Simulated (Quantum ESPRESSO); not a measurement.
## Energy-loss spectra of TlBr at finite momentum

What would EELS show for TlBr at finite q?

Program: Quantum ESPRESSO 7.5. Level of theory: DFT, PBE, plane waves with norm-conserving potentials (PseudoDojo), scalar-relativistic, Liouville-Lanczos linear response at finite momentum transfer. Results are calculated unless marked as measured.

### 1. The starting structure

The structure is cubic, space group Pm-3m (No. 221). Conventional cell: a = 3.980 Å, b = 3.980 Å, c = 3.980 Å, α = 90.00°, β = 90.00°, γ = 90.00°. Nearest to Tl lie 8 Br at 3.45 Å. Nearest to Br lie 8 Tl at 3.45 Å. Farther neighbours and most contacts between anions are not listed.

### 2. Ground state

First the ground state: is it a metal or has it a gap?

This step: DFT, PBE, plane waves with norm-conserving potentials (PseudoDojo), scalar-relativistic, ground state (Quantum ESPRESSO 7.5).

File scf.in:

```
&control
  calculation = 'scf'
  prefix = 'x'
  outdir = './tmp'
  pseudo_dir = './'
  verbosity = 'high'
/
&system
  ibrav = 0
  nat = 2
  ntyp = 2
  ecutwfc = 70
  occupations = 'smearing'
  smearing = 'fd'
  degauss = 0.003675
  nbnd = 14
/
&electrons
  conv_thr = 1e-09
  electron_maxstep = 100
/
ATOMIC_SPECIES
  Tl 1.0 Tl.upf
  Br 1.0 Br.upf
CELL_PARAMETERS angstrom
  3.980000000000 0.000000000000 0.000000000000
  0.000000000000 3.980000000000 0.000000000000
  0.000000000000 0.000000000000 3.980000000000
ATOMIC_POSITIONS crystal
  Tl 0.000000000000 0.000000000000 0.000000000000
  Br 0.500000000000 0.500000000000 0.500000000000
K_POINTS automatic
  6 6 6 0 0 0
```

Run with:

```console
mpirun -n 4 pw.x -nk 4 -in scf.in
```

Output:

```text
for quantum simulation of materials; please cite

     using ibrav=0 with symmetry is DISCOURAGED, use correct ibrav instead

     G-vector sticks info
     --------------------
     sticks:   dense  smooth     PW     G-vecs:    dense   smooth      PW
     Sum        1265    1265    373                33641    33641    5449

     Using Slab Decomposition

     bravais-lattice index     =            0
     lattice parameter (alat)  =       7.5211  a.u.
[...]
hartree contribution      =      28.06034295 Ry
     xc contribution           =     -48.72502937 Ry
     ewald contribution        =    -101.64499649 Ry

     convergence has been achieved in   9 iterations

     XML data file, charge density, pseudopotentials, collected wavefunctions

                                        0.00s GPU  (     177 calls)

=------------------------------------------------------------------------------=
   JOB DONE.
=------------------------------------------------------------------------------=
[key lines of the parts left out:]
!    total energy              =    -153.20310554 Ry
the Fermi energy is     6.2658 ev
```

The job ended after 6.3 s (4 MPI ranks of Arm Neoverse V1, shared host; peak memory 0.08 GiB; 25 s of CPU time).

This step gave:

| Property | Result |
| --- | --- |
| total energy | -153.2 Ry |
| gap on the k-mesh | 1.864 eV |
| direct gap on the mesh | 1.864 eV |

There is a gap, 1.86 eV on this mesh (points off the mesh can give less).

### 3. Ground state with the final occupations

With the gap or the metal settled, the ground state is repeated with the fitting occupations, and the later steps take its density.

Edit scf.in of step 2 so:

```diff
@@ -12,6 +12,3 @@
   ecutwfc = 70
-  occupations = 'smearing'
-  smearing = 'fd'
-  degauss = 0.003675
-  nbnd = 14
+  occupations = 'fixed'
 /
```

Run with:

```console
mpirun -n 4 pw.x -nk 4 -in scf.in
```

Output:

```text
[banner, memory and clock lines left out]

     using ibrav=0 with symmetry is DISCOURAGED, use correct ibrav instead

     G-vector sticks info

     bravais-lattice index     =            0
     lattice parameter (alat)  =       7.5211  a.u.
     unit-cell volume          =     425.4473 (a.u.)^3
     number of atoms/cell      =            2
     number of atomic types    =            2
     number of electrons       =        20.00
     number of Kohn-Sham states=           10
[...]
!    total energy              =    -153.20310554 Ry
     estimated scf accuracy    <          1.9E-10 Ry

     The total energy is the sum of the following terms:
     one-electron contribution =     -30.89342157 Ry
     hartree contribution      =      28.06034615 Ry
     xc contribution           =     -48.72503364 Ry
     ewald contribution        =    -101.64499649 Ry

     convergence has been achieved in   9 iterations

     XML data file, charge density, pseudopotentials, collected wavefunctions

                                        0.00s GPU  (     189 calls)
```

The job ended after 5 s (4 MPI ranks; peak memory 0.08 GiB; 20 s of CPU time).

### 4. Loss function, TDDFT

The inverse dielectric function at finite momentum is what electrons and inelastic X-rays measure.

This step: DFT, PBE, plane waves with norm-conserving potentials (PseudoDojo), scalar-relativistic, Liouville-Lanczos linear response at finite momentum transfer (Quantum ESPRESSO 7.5).

File eels.in:

```
&lr_input
  prefix = 'x'
  outdir = './tmp'
  restart = .false.
/
&lr_control
  calculator = 'lanczos'
  itermax = 300
  q1 = 0.19003
  q2 = 0.0
  q3 = 0.0
  approximation = 'TDDFT'
  pseudo_hermitian = .true.
/
```

File spectrum.in:

```
&lr_input
  prefix = 'x'
  outdir = './tmp'
  eels = .true.
  itermax0 = 300
  itermax = 20000
  extrapolation = 'osc'
  epsil = 0.02205
  units = 1
  start = 0.0
  end = 40
  increment = 0.08
/
```

Run with:

```console
mpirun -n 4 turbo_eels.x -nk 4 -in eels.in
turbo_spectrum.x -in spectrum.in
```

Output:

```text
[banner, memory and clock lines left out]

     IMPORTANT: XC functional enforced from input :
     Exchange-correlation= PBE
                           (   1   4   3   4   0   0   0)
     Any further DFT definition will be discarded

     G-vector sticks info

     I. Timrov, N. Vast, R. Gebauer, and S. Baroni,
     Electron energy loss and inelastic x-ray scattering cross sections
     from time-dependent density-functional perturbation theory
     Phys. Rev. B 88, 064301 (2013); ibid. 91, 139901 (2015).

     I. Timrov, N. Vast, R. Gebauer, and S. Baroni,
     to time-dependent density-functional perturbation theory
     Comp. Phys. Commun. 196, 460 (2015).

     O. Motornyi, N. Vast, I. Timrov, O. Baseggio, S. Baroni, and A. Dal Corso
     Electron energy loss spectroscopy of bulk gold with ultrasoft
     pseudopotentials and the Liouville-Lanczos method
     Phys. Rev. B  102, 035156 (2020).

     Using the TDDFT approximation

     Transferred momentum: q = (   0.19003   0.00000   0.00000  ) in units 2*pi/a

     G-vector sticks info

     bravais-lattice index     =            0
     lattice parameter (alat)  =       7.5211  a.u.
     unit-cell volume          =     425.4473 (a.u.)^3
     number of atoms/cell      =            2
     number of atomic types    =            2
     number of electrons       =        20.00
     number of Kohn-Sham states=           10
     kinetic-energy cutoff     =      70.0000  Ry
     charge density cutoff     =     280.0000  Ry
     Exchange-correlation= PBE
                           (   1   4   3   4   0   0   0)

     celldm(1)=   7.521110  celldm(2)=   0.000000  celldm(3)=   0.000000
     celldm(4)=   0.000000  celldm(5)=   0.000000  celldm(6)=   0.000000

     crystal axes: (cart. coord. in units of alat)
               a(1) = (   1.000000   0.000000   0.000000 )
               a(2) = (   0.000000   1.000000   0.000000 )
               a(3) = (   0.000000   0.000000   1.000000 )

     reciprocal axes: (cart. coord. in units 2 pi/alat)
               b(1) = (  1.000000  0.000000  0.000000 )
               b(2) = (  0.000000  1.000000  0.000000 )
               b(3) = (  0.000000  0.000000  1.000000 )

     ./Tl.upf
     Pseudo is Norm-conserving + core correction, Zval = 13.0
     Generated using ONCVPSP code by D. R. Hamann
     Using radial grid of 2032 points,  6 beta functions with:
                l(1) =   0
                l(2) =   0
                l(3) =   1
                l(4) =   1
                l(5) =   2
                l(6) =   2

     ./Br.upf
     Pseudo is Norm-conserving + core correction, Zval =  7.0
     Generated using ONCVPSP code by D. R. Hamann
     Using radial grid of 1098 points,  6 beta functions with:
                l(1) =   0
                l(2) =   0
                l(3) =   1
                l(4) =   1
                l(5) =   2
                l(6) =   2

     atomic species   valence    mass     pseudopotential
     Tl               13.00     1.00000     Tl( 1.00)
     Br                7.00     1.00000     Br( 1.00)

     48 Sym. Ops., with inversion, found

   Cartesian axes

     site n.     atom                  positions (alat units)
         1        Tl     tau(   1) = (   0.0000000   0.0000000   0.0000000  )
         2        Br     tau(   2) = (   0.5000000   0.5000000   0.5000000  )

     number of k points=   120

     Number of k-points >= 100: set verbosity='high' to print them.

     Dense  grid:    33641 G-vectors     FFT dimensions: (  45,  45,  45)

     The potential is recalculated from file :

     Starting wfcs are   13 atomic wfcs

     Band Structure Calculation
     Davidson diagonalization with overlap

     ethr =  1.00E-11,  avg # of iterations = 12.2

     End of band structure calculation

     Number of k-points >= 100: set verbosity='high' to print the bands.

     highest occupied level (ev):     5.3264

     XML data file, pseudopotentials, collected wavefunctions

     bravais-lattice index     =            0
     lattice parameter (a_0)   =       7.5211  a.u.
     unit-cell volume          =     425.4473 (a.u.)^3
     number of atoms/cell      =            2
     number of atomic types    =            2
     kinetic-energy cut-off    =      70.0000  Ry
     charge density cut-off    =     280.0000  Ry
     Exchange-correlation= PBE
                           (   1   4   3   4   0   0   0)

     celldm(1)=    7.52111  celldm(2)=    0.00000  celldm(3)=    0.00000
     celldm(4)=    0.00000  celldm(5)=    0.00000  celldm(6)=    0.00000

     crystal axes: (cart. coord. in units of a_0)
               a(1) = (  1.0000  0.0000  0.0000 )
               a(2) = (  0.0000  1.0000  0.0000 )
               a(3) = (  0.0000  0.0000  1.0000 )

     reciprocal axes: (cart. coord. in units 2 pi/a_0)
               b(1) = (  1.0000  0.0000  0.0000 )
               b(2) = (  0.0000  1.0000  0.0000 )
               b(3) = (  0.0000  0.0000  1.0000 )

     Atoms inside the unit cell:

   Cartesian axes

     site n.  atom      mass           positions (a_0 units)
        1     Tl      1.0000   tau( 1) = (    0.00000    0.00000    0.00000  )
        2     Br      1.0000   tau( 2) = (    0.50000    0.50000    0.50000  )

      8 Sym.Ops. (no q -> -q+G )

                                    s                        frac. trans.

      isym =  1     identity

 cryst.   s( 1) = (     1          0          0      )
                  (     0          1          0      )
                  (     0          0          1      )

 cart.    s( 1) = (  1.0000000  0.0000000  0.0000000 )
                  (  0.0000000  1.0000000  0.0000000 )
                  (  0.0000000  0.0000000  1.0000000 )

 cryst.   s( 2) = (     1          0          0      )
                  (     0         -1          0      )
                  (     0          0         -1      )

 cart.    s( 2) = (  1.0000000  0.0000000  0.0000000 )
                  (  0.0000000 -1.0000000  0.0000000 )
                  (  0.0000000  0.0000000 -1.0000000 )

 cryst.   s( 3) = (     1          0          0      )
                  (     0          0         -1      )
                  (     0          1          0      )

 cart.    s( 3) = (  1.0000000  0.0000000  0.0000000 )
                  (  0.0000000  0.0000000  1.0000000 )
                  (  0.0000000 -1.0000000  0.0000000 )

 cryst.   s( 4) = (     1          0          0      )
                  (     0          0          1      )
                  (     0         -1          0      )

 cart.    s( 4) = (  1.0000000  0.0000000  0.0000000 )
                  (  0.0000000  0.0000000 -1.0000000 )
                  (  0.0000000  1.0000000  0.0000000 )

 cryst.   s( 5) = (     1          0          0      )
[...]
cart.    s( 5) = (  1.0000000  0.0000000  0.0000000 )
[...]
cryst.   s( 6) = (     1          0          0      )
[...]
cart.    s( 6) = (  1.0000000  0.0000000  0.0000000 )
[...]
cryst.   s( 7) = (     1          0          0      )
                  (     0          0         -1      )
                  (     0         -1          0      )

 cart.    s( 7) = (  1.0000000  0.0000000  0.0000000 )
                  (  0.0000000  0.0000000 -1.0000000 )
                  (  0.0000000 -1.0000000  0.0000000 )

 cryst.   s( 8) = (     1          0          0      )
                  (     0          0          1      )
                  (     0          1          0      )

 cart.    s( 8) = (  1.0000000  0.0000000  0.0000000 )
                  (  0.0000000  0.0000000  1.0000000 )
                  (  0.0000000  1.0000000  0.0000000 )

     G cutoff =  401.2012  (  33641 G-vectors)     FFT grid: ( 45, 45, 45)
     number of k points=   120
                       cart. coord. in units 2pi/a_0
        k(    1) = (   0.0000000   0.0000000   0.0000000), wk =   0.0092593
        k(    2) = (   0.1900300   0.0000000   0.0000000), wk =   0.0000000
        k(    3) = (   0.0000000   0.0000000   0.1666667), wk =   0.0370370
        k(    4) = (   0.1900300   0.0000000   0.1666667), wk =   0.0000000
        k(    5) = (   0.0000000   0.0000000   0.3333333), wk =   0.0370370
        k(    6) = (   0.1900300   0.0000000   0.3333333), wk =   0.0000000
        k(    7) = (   0.0000000   0.0000000  -0.5000000), wk =   0.0185185
        k(    8) = (   0.1900300   0.0000000  -0.5000000), wk =   0.0000000
        k(    9) = (   0.0000000   0.1666667   0.1666667), wk =   0.0370370
        k(   10) = (   0.1900300   0.1666667   0.1666667), wk =   0.0000000
        k(   11) = (   0.0000000   0.1666667   0.3333333), wk =   0.0740741
        k(   12) = (   0.1900300   0.1666667   0.3333333), wk =   0.0000000
        k(   13) = (   0.0000000   0.1666667  -0.5000000), wk =   0.0370370
        k(   14) = (   0.1900300   0.1666667  -0.5000000), wk =   0.0000000
        k(   15) = (   0.0000000   0.3333333   0.3333333), wk =   0.0370370
        k(   16) = (   0.1900300   0.3333333   0.3333333), wk =   0.0000000
[...]
k(  113) = (  -0.5000000  -0.3333333   0.3333333), wk =   0.0370370
        k(  114) = (  -0.3099700  -0.3333333   0.3333333), wk =   0.0000000
        k(  115) = (  -0.3333333  -0.5000000   0.3333333), wk =   0.0370370
        k(  116) = (  -0.1433033  -0.5000000   0.3333333), wk =   0.0000000
        k(  117) = (  -0.5000000   0.5000000   0.3333333), wk =   0.0370370
        k(  118) = (  -0.3099700   0.5000000   0.3333333), wk =   0.0000000
        k(  119) = (  -0.3333333  -0.5000000  -0.5000000), wk =   0.0092593
        k(  120) = (  -0.1433033  -0.5000000  -0.5000000), wk =   0.0000000

     ./Tl.upf
     Pseudo is Norm-conserving + core correction, Zval = 13.0
     Generated using ONCVPSP code by D. R. Hamann
     Using radial grid of 2032 points,  6 beta functions with:
                l(1) =   0
                l(2) =   0
                l(3) =   1
                l(4) =   1
                l(5) =   2
                l(6) =   2

     ./Br.upf
     Pseudo is Norm-conserving + core correction, Zval =  7.0
     Generated using ONCVPSP code by D. R. Hamann
     Using radial grid of 1098 points,  6 beta functions with:
                l(1) =   0
                l(2) =   0
                l(3) =   1
                l(4) =   1
                l(5) =   2
                l(6) =   2

     LANCZOS LINEAR-RESPONSE SPECTRUM CALCULATION

     Using the pseudo-Hermitian Lanczos algorithm

     Number of Lanczos iterations =    300

     Lanczos iteration:      1
     alpha(00000001)=  0.000000
     beta (00000001)=  0.680455
     gamma(00000001)=  0.680455
     z1=       1  0.000000000000000E+00  0.000000000000000E+00

     Lanczos iteration:      2
     alpha(00000002)=  0.000000
     beta (00000002)=  8.372506
     gamma(00000002)=  8.372506
     z1=       1  0.812725698716782E-01 -0.372329990703843E-17

     Lanczos iteration:      3
     alpha(00000003)=  0.000000
     beta (00000003)= 14.340510
     gamma(00000003)= 14.340510
     z1=       1  0.000000000000000E+00  0.000000000000000E+00

     Lanczos iteration:      4
     alpha(00000004)=  0.000000
     beta (00000004)= 19.962885
     gamma(00000004)= 19.962885
     z1=       1 -0.583828495135180E-01  0.194057688828314E-16

     Lanczos iteration:      5
     alpha(00000005)=  0.000000
     beta (00000005)= 30.693406
     gamma(00000005)= 30.693406
     z1=       1  0.000000000000000E+00  0.000000000000000E+00

     Lanczos iteration:      6
     alpha(00000006)=  0.000000
     beta (00000006)= 39.959589
     gamma(00000006)= 39.959589
     z1=       1  0.448445173261992E-01 -0.199177674638621E-16

     Lanczos iteration:      7
     alpha(00000007)=  0.000000
     beta (00000007)= 35.195577
     gamma(00000007)= 35.195577
     z1=       1  0.000000000000000E+00  0.000000000000000E+00

     Lanczos iteration:      8
     alpha(00000008)=  0.000000
     beta (00000008)= 34.182012
     gamma(00000008)= 34.182012
     z1=       1 -0.461742469127951E-01  0.282946798339620E-16

     Lanczos iteration:      9
     alpha(00000009)=  0.000000
     beta (00000009)= 36.596947
     gamma(00000009)= 36.596947
     z1=       1  0.000000000000000E+00  0.000000000000000E+00

     Lanczos iteration:     10
     alpha(00000010)=  0.000000
     beta (00000010)= 35.679602
     gamma(00000010)= 35.679602
     z1=       1  0.473614169214232E-01 -0.359188367899458E-16

[... 280 further cycles ...]
     Lanczos iteration:    291
     alpha(00000291)=  0.000000
     beta (00000291)= 35.029466
     gamma(00000291)= 35.029466
     z1=       1  0.000000000000000E+00  0.000000000000000E+00

     Lanczos iteration:    292
     alpha(00000292)=  0.000000
     beta (00000292)= 35.327387
     gamma(00000292)= 35.327387
     z1=       1 -0.688522578557505E-02 -0.744667219492839E-16

     Lanczos iteration:    293
     alpha(00000293)=  0.000000
     beta (00000293)= 34.997067
     gamma(00000293)= 34.997067
     z1=       1  0.000000000000000E+00  0.000000000000000E+00

     Lanczos iteration:    294
     alpha(00000294)=  0.000000
     beta (00000294)= 35.370127
     gamma(00000294)= 35.370127
     z1=       1  0.681260499048676E-02  0.831147784510181E-16

     Lanczos iteration:    295
     alpha(00000295)=  0.000000
     beta (00000295)= 34.979812
     gamma(00000295)= 34.979812
     z1=       1  0.000000000000000E+00  0.000000000000000E+00

     Lanczos iteration:    296
     alpha(00000296)=  0.000000
     beta (00000296)= 35.622520
     gamma(00000296)= 35.622520
     z1=       1 -0.668969064050292E-02 -0.864567800610595E-16

     Lanczos iteration:    297
     alpha(00000297)=  0.000000
     beta (00000297)= 35.111043
     gamma(00000297)= 35.111043
     z1=       1  0.000000000000000E+00  0.000000000000000E+00

     Lanczos iteration:    298
     alpha(00000298)=  0.000000
     beta (00000298)= 35.441296
     gamma(00000298)= 35.441296
     z1=       1  0.662735383457840E-02  0.859746668859429E-16

     Lanczos iteration:    299
     alpha(00000299)=  0.000000
     beta (00000299)= 34.884890
     gamma(00000299)= 34.884890
     z1=       1  0.000000000000000E+00  0.000000000000000E+00

     Lanczos iteration:    300
     alpha(00000300)=  0.000000
     beta (00000300)= 35.382956
     gamma(00000300)= 35.382956
     z1=       1 -0.653406422421857E-02 -0.789035344332644E-16
     End of Lanczos iterations

     Finished linear response calculation...

                                        0.00s GPU  (     150 calls)
                                        0.00s GPU  (    2250 calls)

     US routines

     EELS routines
                                        0.00s GPU  (     150 calls)
```

Elapsed: 3.2 min, on 4 MPI ranks; peak memory 0.18 GiB; 13 min of CPU time.

Numbers from this step:

| Quantity | Value |
| --- | --- |
| f-sum rule violated by | 43.66 % |
| centre of weight of the strongest loss peak in the window | 17.22 eV |

(Continued in part 2 of 2.)

[Machine, clock, banner and «Message from routine» lines are left out of the logs.]

[Logs are printed without paths, hosts, clocks, repeated set-up lines and the standing remarks that a program may print on its own settings, such as how far it seeks lower states.]

[Hosts, paths, dates, database ids (printed as entryN), source tags and the programs' standing remarks are cut or masked in the printed files.]
